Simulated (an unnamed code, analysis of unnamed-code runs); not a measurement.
## monolayer BiS2 with V_S-F_S

We look for the structure, spin, formation energy and gap states of neutral V_S-F_S in monolayer BiS2. Model: a cell of 36 host atoms with 2 S taken out and 1 F put in.

Main program and level: unnamed code; plane-wave PAW DFT, PBE; supercells relaxed in a periodic cell with vacuum, the primitive cell and the final single points with the Coulomb interaction cut along the normal.

## 1. Starting point

The cell holds 35 atoms: 12 Bi, 22 S and 1 F. Its edges and angles: a = 15.711 Å, b = 12.316 Å, c = 33.000 Å, α = 90.0°, β = 90.0°, γ = 105.1°. It derives from BiS2 (BiS2 monolayer (from C2/m)), repeated 2×3×1. Vacuum lies along c. Nearest the centre at fractional (0.344, 0.448, 0.500): F10 at 1.06 Å, Bi7 at 3.04 Å, Bi1 at 3.04 Å, Bi8 at 3.04 Å, Bi2 at 3.04 Å, S28 at 4.11 Å, S9 at 4.11 Å, S6 at 4.24 Å.

As a file:

```xyz
35
Lattice="15.7091 -0.2336 0.0000 -3.0410 11.9345 0.0000 0.0000 0.0000 33.0000" Properties=species:S:1:pos:R:3
Bi    6.6742    3.8189   16.0405
Bi    2.4102    2.7324   16.9595
S     1.3688    0.3488   18.0652
S     4.4215    1.1267   15.6658
S     0.8746    2.3411   14.9348
S     5.6765    1.4464   17.3342
Bi    5.6605    7.7971   16.0405
Bi    1.3965    6.7105   16.9595
S     0.3552    4.3270   18.0652
F     3.4079    5.1048   15.6658
S    -0.1391    6.3193   14.9348
Bi    4.6468   11.7752   16.0405
Bi    0.3828   10.6887   16.9595
S    -0.6585    8.3051   18.0652
S     2.3942    9.0830   15.6658
S    -1.1527   10.2974   14.9348
S     3.6491    9.4028   17.3342
Bi   14.5287    3.7021   16.0405
Bi   10.2647    2.6156   16.9595
S     9.2234    0.2320   18.0652
S    12.2761    1.0099   15.6658
S     8.7292    2.2243   14.9348
S    13.5310    1.3296   17.3342
Bi   13.5151    7.6803   16.0405
Bi    9.2510    6.5937   16.9595
S     8.2097    4.2102   18.0652
S    11.2624    4.9880   15.6658
S     7.7155    6.2025   14.9348
S    12.5174    5.3078   17.3342
Bi   12.5014   11.6584   16.0405
Bi    8.2374   10.5719   16.9595
S     7.1960    8.1883   18.0652
S    10.2487    8.9662   15.6658
S     6.7018   10.1806   14.9348
S    11.5037    9.2860   17.3342
```

The cell's shortest repeat is 12.3 Å.

## 2. The perfect sheet

One layer is cut from the bulk crystal and relaxed, atoms and in-plane cell, with the Coulomb interaction cut along the normal so that the layer doesn't feel its images.

cell/input.yaml reads:

```yaml
crystal:
  lattice:
    - [8.189073, 0.0, 0.0]
    - [-0.998575, 3.918884, 0.0]
    - [0.0, 0.0, 26.889766]
  atoms:
    - { symbol: Bi, position: [1.0, 1.0, 0.4658301] }
    - { symbol: Bi, position: [0.3743073, 0.6871536, 0.5341699] }
    - { symbol: S, position: [0.1408434, 0.0704217, 0.5537336] }
    - { symbol: S, position: [0.5709513, 0.2854757, 0.4824819] }
    - { symbol: S, position: [0.2334639, 0.6167319, 0.4462664] }
    - { symbol: S, position: [0.8033559, 0.401678, 0.5175181] }
  periodic: [true, true, false]
basis:
  ecutwfc: 420
  xc_grid: 2
hamiltonian:
  xc: pbe
kpoints:
  mp_grid: { grid: [9, 9, 1] }
scf:
  occupations: { method: fermi_dirac, width: 0.02 }
  max_iter: 60
relax:
  f_tol: 0.005
  max_steps: 60
  cell: {}
output:
  forces: true
checkpoint:
  write: "../cell.run"
  compress: false
  write_wavefunctions: false
  write_every: 100000
```

Started as:

```console
dft run input.yaml --threads 4 --pin off --max-ram 10362MiB --backend cpu --events-out ev --progress --plain --runs-dir out
```

Numbers of over 12 decimals in the logs are rounded to 6 here.

What it wrote:

```text
[... repeated set-up lines and file paths are left out, and long positions are rounded to six places ...]
Warning: crystal.periodic: the lattice vector that does not repeat stood 0.000° off the slab's normal, 26.890 Å along it as the deck builds it. [...]
crystal.periodic: the lattice vector that does not repeat stood 0.000° off the slab's normal, 26.890 Å along it as the deck builds it. [...]
Engine: dft, aarch64-unknown-linux-gnu
Pseudopotentials: kind: paw
Pseudopotential: Bi, paw, valence charge 15, recommended cutoff 420 eV (normal), Bi.paw
Pseudopotential: S, paw, valence charge 6, recommended cutoff 420 eV (normal), S.paw
Functional definition: PBE
  parameter kappa = 0.804
  parameter beta = 0.066725
  exchange = pbe_x(kappa = kappa, mu = beta*pi^2/3)
  correlation = pbe_c(beta = beta)
Crystal: 6 atoms, lattice volume = 949.267 Å³
Basis set: ecut = 420 eV, 18611 PW (Γ), exchange–correlation on 120×60×400 points (8 copies of the dense FFT grid, shifted against one another)
Bands: 33, of which v1, the nominal top of the filled ones, is band 27 counted from 1 (26 counted from 0)
Symmetry: 4 space group operations
Space group: C2/m (ITA 12), of the structure as read, at distance tolerance 9.8e-5 Å
k-points: 25 of 81
Non-local potential: Bi, projectors of the file, l = 0: 2, l = 1: 2, l = 2: 2, l = 3: 2
Non-local potential: S, projectors of the file, l = 0: 2, l = 1: 2, l = 2: 2
PAW form: soft (Blöchl's): semilocal exchange-correlation on the pseudo side does not see the compensation charge
PAW one-centre angular grid: Bi, 590 points (default); XC on 64 Gauss nodes
PAW one-centre angular grid: S, 110 points (default); XC on 64 Gauss nodes
Initial density: superposition of atomic densities (neutral atoms: chi_scale 0, normalization atom), corrected by the library's trained network
Initial wavefunctions: pseudopotential atomic-orbital guess
Functional: x = pbe(κ = 0.804, μ = 0.219515), c = pbe(β = 0.066725)
SCF iter   1: F=—  HF=-28402.488314 eV  |F-HF|=—  |Δ(HF+E_count)|=         —  Δρ=1.02e-3  dr2=2.13e-2  ethr=1.77e-3  ⟨swp⟩=13.3  Hψ=5213  notcnv=0
preconditioner: auto → Resta (q_TF=auto, 1.692 Å⁻¹)  ε∞=1.7  [insulator: Δε(μ)=0.901 eV  Ē_g=8.406 eV  σ=0.020 eV  W_gap=1.00  n_scr=74 (ndim 8)  ℏωp=7.0 eV  f_vac=0.788  D(μ)=0.00/eV (n_scr^D=0)  ε∞_Penn≈1.7  vacuum switching on, ρ_ref=5.1e-3 e/Å³]
SCF iter   2: F=—  HF=-28402.489166 eV  |F-HF|=—  |Δ(HF+E_count)|=   8.52e-4  Δρ=6.20e-4  dr2=8.37e-3  ethr=3.94e-5  ⟨swp⟩=5.0  Hψ=2394  notcnv=0  defer=40
SCF iter   3: F=—  HF=-28402.488633 eV  |F-HF|=—  |Δ(HF+E_count)|=   5.32e-4  Δρ=3.14e-4  dr2=1.34e-3  ethr=1.55e-5  ⟨swp⟩=2.9  Hψ=1206  notcnv=0  defer=40
[...]
relax step  10: F+E_penalty+E_count = -28402.77964190 eV  Δ(F+E_penalty+E_count) = -2.225e-5 eV  max|allowed force component| = 7.542e-4 eV/Å  Δτ_max = 0.0011 Å  P = +0.001 N/m  Ω = 920.763 Å³  energy of the carried Pulay correction = +5.950e-4 eV  fix = [c, alpha, beta]  reactions: c -0.000 N/m; beta +0.000 N/m/rad  (6 SCF iters, dr2 threshold 3.27e-9 eV, accepted)
[...]
relax step  11: F+E_penalty+E_count = -28402.77907614 eV  Δ(F+E_penalty+E_count) = +5.658e-4 eV  max|allowed force component| = 7.414e-4 eV/Å  Δτ_max = 0.0000 Å  P = +0.001 N/m  Ω = 920.763 Å³  fix = [c, alpha, beta]  reactions: c -0.000 N/m; beta +0.000 N/m/rad  stress off target by 1.50e-3 N/m on what of the cell is left free  SCF on the basis re-selected at this cell (its energy is not comparable with the rows above)  (6 SCF iters)
basis re-selected at this cell: Δ(F+E_penalty+E_count) = +5.658e-4 eV, ΔP = -0.000 N/m vs the last step (what re-selecting the basis moved, of the pressure what is left beyond the Pulay correction that the steps carried, after the strain that the cell walked [...]
SCF converged after 6 iterations
Free energy (F): -28402.779076 eV
Harris-Foulkes:  -28402.779076 eV  (|F-HF|=1.90e-8)
Internal energy: -28402.779076 eV  (E = F + TS)
E sigma→0 (E₀):  -28402.779076 eV
Fermi energy:    -4.976979 eV
--- Per-component energies (eV) ---
  E_band       = -944.403411
  E_kinetic    = 1024.359265
  E_local      = -56244.506771  (includes V_loc(G=0)·N_el)
  E_nonlocal   = 1239.530804
  E_hartree    = 27131.963409
  E_xc         = -689.225703
  E_vxc        = -635.192377  (∫ρ·V_xc dr)
  E_paw        = -23727.317744  (= ΣΔE_a)
  E_vpaw       = -592.521152  (= ΣTr[D̂ρ^β])
  E_aug_tail   = -0.000869  (compensation charges beyond the density's cutoff)
  E_ewald      = 22862.418532
  E_smearing   = -0.000000  (= −TS)
  E_closure    = -0.000000  (closes the sum)
  Σ components = -28402.779076   (vs F -28402.779076, Δ=0.00e0)
--- Forces (eV/Å), atoms counted from 1 ---
  atom   1  Bi    -0.00022657    -0.00005773     0.00045885
  atom   2  Bi     0.00022657     0.00005773    -0.00045885
  atom   3  S     -0.00074135    -0.00018891     0.00032811
  atom   4  S      0.00016493     0.00004203    -0.00050962
  atom   5  S      0.00074135     0.00018891    -0.00032811
  atom   6  S     -0.00016493    -0.00004203     0.00050962
  max |Σ_I F_I| component: 2.17e-19 eV/Å
--- 2D stress c σ (N/m, compression-positive) ---
        0.001403       0.000371      -0.000000
        0.000371       0.000041      -0.000000
       -0.000000      -0.000000       0.000000
  P = ½ c Tr σ = 0.0007 N/m
--- Relaxed structure (10 steps of the walk, 10 accepted, 1 SCFs on fresh bases) ---
  F+E_penalty+E_count = -28402.77907614 eV   max|allowed force component| = 7.414e-4 eV/Å   (the final SCF, on the basis selected at the relaxed cell)
  cell:  # Å, volume = 920.7634 Å³
    - [7.854562, -0.116806, 0]
    - [-1.013682, 3.978172, 0]
    - [0, 0, 29.579536]
  atoms:
    - { symbol: Bi, position: [0.977314, 0.988657, 0.438999] }
    - { symbol: Bi, position: [0.396994, 0.698497, 0.470067] }
    - { symbol: S, position: [0.186295, 0.093147, 0.507448] }
    - { symbol: S, position: [0.601758, 0.300879, 0.426331] }
    - { symbol: S, position: [0.188013, 0.594006, 0.401619] }
    - { symbol: S, position: [0.772549, 0.386275, 0.482736] }
```

The job ended after 2.6 min (4 threads of Arm Neoverse V1, shared host; peak memory 1.6 GiB).

The in-plane vectors went from 8.189 and 4.044 Å, as in the bulk, to 7.855 and 4.105 Å; the layer is 3.13 Å thick between its outer atoms.

## 3. Does the sheet stay flat and symmetric?

The defect-free supercell is relaxed from atoms displaced by 0.08 Å at random. A buckling or a charge-density wave of the sheet itself would otherwise be counted to the defect.

pristine.relax/input.yaml reads:

```yaml
crystal:
  lattice:
    - [15.7091232872, -0.2336114746, 0.0]
    - [-3.0410464325, 11.934516176, 0.0]
    - [0.0, 0.0, 15.0]
  atoms:
    - { symbol: Bi, position: [0.4886567769, 0.329552259, 0.469367298] }
    - { symbol: Bi, position: [0.1984968564, 0.2328322855, 0.530632702] }
    - { symbol: S, position: [0.0931472843, 0.0310490948, 0.6043462413] }
    - { symbol: S, position: [0.3008789244, 0.1002929748, 0.4443855167] }
[... 26 atom lines left out ...]
    - { symbol: Bi, position: [0.9886567769, 0.9962189256, 0.469367298] }
    - { symbol: Bi, position: [0.6984968564, 0.8994989521, 0.530632702] }
    - { symbol: S, position: [0.5931472843, 0.6977157614, 0.6043462413] }
    - { symbol: S, position: [0.8008789244, 0.7669596415, 0.4443855167] }
    - { symbol: S, position: [0.594006349, 0.864668783, 0.3956537587] }
    - { symbol: S, position: [0.8862747089, 0.795424903, 0.5556144833] }
basis:
  ecutwfc: 420
  xc_grid: 2
hamiltonian:
  xc: pbe
kpoints:
  mp_grid: { grid: [2, 1, 1] }
scf:
  occupations: { method: fermi_dirac, width: 0.01 }
  max_iter: 60
output:
  forces: true
relax:
  f_tol: 0.015
  max_steps: 100
  random_displacement: { amplitude: 0.08, seed: 8377 }
```

What it wrote:

```text
[...]
Crystal: 36 atoms, lattice volume = 2801.555 Å³
Basis set: ecut = 420 eV, 54759 PW (Γ), exchange–correlation on 216×180×216 points (8 copies of the dense FFT grid, shifted against one another)
Bands: 198, of which v1, the nominal top of the filled ones, is band 162 counted from 1 (161 counted from 0)
Symmetry: 1 space group operations
k-points: 2
[...]
SCF iter   1: F=—  HF=-170415.704643 eV  |F-HF|=—  |Δ(HF+E_count)|=         —  Δρ=1.23e-3  dr2=5.53e-2  ethr=1.77e-3  ⟨swp⟩=8.0  Hψ=1641  notcnv=0  defer=1
[...]
SCF iter   7: F=-170415.749593 eV  HF=-170415.749589 eV  |F-HF|=3.33e-6  |Δ(HF+E_count)|=   1.47e-5  Δρ=9.77e-6  dr2=4.40e-6  ethr=1.74e-9  ⟨swp⟩=4.5  Hψ=1369  notcnv=0
SCF 1 converged in 7 iterations: F = -170415.749593 eV  dr2 = 4.40e-6
[...]
- { symbol: Bi, position: [0.488979, 0.663475, 0.467802] }
    - { symbol: Bi, position: [0.197688, 0.566584, 0.530594] }
    - { symbol: S, position: [0.091863, 0.364306, 0.604026] }
    - { symbol: S, position: [0.299743, 0.433862, 0.444189] }
    - { symbol: S, position: [0.094810, 0.532139, 0.394789] }
    - { symbol: S, position: [0.387064, 0.462679, 0.553889] }
    - { symbol: Bi, position: [0.488984, 0.996853, 0.468002] }
    - { symbol: Bi, position: [0.197724, 0.899914, 0.530441] }
[...]
- { symbol: Bi, position: [0.988874, 0.330201, 0.468301] }
    - { symbol: Bi, position: [0.697661, 0.233026, 0.530650] }
[...]
- { symbol: Bi, position: [0.988889, 0.663479, 0.468258] }
    - { symbol: Bi, position: [0.697679, 0.566407, 0.530615] }
[...]
- { symbol: Bi, position: [0.988867, 0.996934, 0.468019] }
    - { symbol: Bi, position: [0.697598, 0.899753, 0.530671] }
    - { symbol: S, position: [0.591577, 0.697622, 0.603793] }
    - { symbol: S, position: [0.799699, 0.767201, 0.444570] }
    - { symbol: S, position: [0.595009, 0.865491, 0.394684] }
    - { symbol: S, position: [0.886973, 0.796528, 0.554309] }
[key lines of the parts left out:]
SCF converged after 3 iterations
Free energy (F): -170416.567206 eV
Fermi energy:    -0.838605 eV
```

Run time: 2.2 min. Hardware: 4 threads; peak memory 5.4 GiB; 8.3 min of CPU time.

At a 2×1×1 Γ-centred mesh the symmetric supercell lies within 4 meV an atom of the primitive cell's dense mesh.

It ends 0.002 eV below the symmetric cell, so the symmetric sheet is kept as the host.

## 4. Band edges against the vacuum level

With the interaction cut along the normal, the potential far from the sheet is the zero of energy, so band edges and defect states of different cells share one scale, as long as a cell has no dipole along the normal.

host/input.yaml reads:

```yaml
crystal:
  lattice:
    - [7.8545616436, -0.1168057373, 0.0]
    - [-1.0136821442, 3.9781720587, 0.0]
    - [0.0, 0.0, 33.0]
  atoms:
    - { symbol: Bi, position: [0.9773135539, 0.9886567769, 0.4860760446] }
    - { symbol: Bi, position: [0.3969937128, 0.6984968564, 0.5139239554] }
    - { symbol: S, position: [0.1862945686, 0.0931472843, 0.5474301097] }
    - { symbol: S, position: [0.6017578488, 0.3008789244, 0.4747206894] }
    - { symbol: S, position: [0.1880126981, 0.594006349, 0.4525698903] }
    - { symbol: S, position: [0.7725494178, 0.3862747089, 0.5252793106] }
  periodic: [true, true, false]
basis:
  ecutwfc: 420
  xc_grid: 2
hamiltonian:
  xc: pbe
kpoints:
  mp_grid: { grid: [4, 3, 1] }
  band_path: { path: [VBM, CBM], npoints: 1 }
scf:
  occupations: { method: fixed }
  max_iter: 60
output:
  forces: true
  eigenvalues: true
  write_potential: true
  volumetric_format: npy
```

What it wrote:

```text
[...]
Warning: crystal.symmetry: narrowed to the stabiliser of the k-point mesh — unitary ops 4 → 2; [...]
[...]
Crystal: 6 atoms, lattice volume = 1027.237 Å³
Basis set: ecut = 420 eV, 20077 PW (Γ), exchange–correlation on 108×60×450 points (8 copies of the dense FFT grid, shifted against one another)
Bands: 33, of which v1, the nominal top of the filled ones, is band 27 counted from 1 (26 counted from 0)
Symmetry: 2 space group operations
k-points: 7 of 12
[...]
SCF iter   1: F=—  HF=-28402.756405 eV  |F-HF|=—  |Δ(HF+E_count)|=         —  Δρ=7.11e-4  dr2=5.43e-3  ethr=1.77e-3  ⟨swp⟩=7.6  Hψ=1172  notcnv=0  defer=26
[...]
SCF iter   7: F=-28402.760834 eV  HF=-28402.760834 eV  |F-HF|=1.25e-7  |Δ(HF+E_count)|=   1.36e-6  Δρ=2.28e-6  dr2=7.49e-8  ethr=1.85e-10  ⟨swp⟩=28.7  Hψ=3269  notcnv=0
SCF 1 converged in 7 iterations: F = -28402.760834 eV  dr2 = 7.49e-8
[...]
NSCF: frozen V_eff on 20 k-points
[...]
WARN: The input density's exchange-correlation potential varies sharply where the density is thin. Do not read a vacuum level from v_tot or v_xc, or from such a field of the output density. [...]
SCF converged after 7 iterations
Free energy (F): -28402.760834 eV
[...]
Internal energy: -28402.760834 eV  (E = F + TS)
E sigma→0 (E₀):  -28402.760834 eV
Fermi energy:    -5.719843 eV
[...]
--- Forces (eV/Å), atoms counted from 1 ---
  atom   1  Bi     0.02450377     0.00619059     0.02540138
  atom   2  Bi    -0.02450377    -0.00619059    -0.02540138
  atom   3  S     -0.01294576    -0.00328856    -0.00149303
  atom   4  S     -0.01666588    -0.00453163     0.00371905
  atom   5  S      0.01294576     0.00328856     0.00149303
  atom   6  S      0.01666588     0.00453163    -0.00371905
  max |Σ_I F_I| component: 8.67e-19 eV/Å
--- Band table (eV; the first three rows and the last of 7) ---
[...]
[... further k-points left out ...]
```

It took 36 s on 4 threads; peak memory 1.4 GiB; 2.2 min of CPU time.

The band edges were searched for over the zone, on the density of this mesh. The valence top lies 5.71 eV and the conduction bottom 4.23 eV below the vacuum level: a gap of 1.47 eV.

(Continued in part 2 of 3.)

[Logs are printed without paths, hosts, clocks, repeated set-up lines and the standing remarks that a program may print on its own settings, such as how far it seeks lower states.]

[Hosts, paths, dates, database ids (printed as entryN), source tags and the programs' standing remarks are cut or masked in the printed files.]

[Maps of the electrostatic potential energy from the unnamed code leave out the sawtooth potential of an applied field or a dipole correction, so their vacuum need not be flat.]
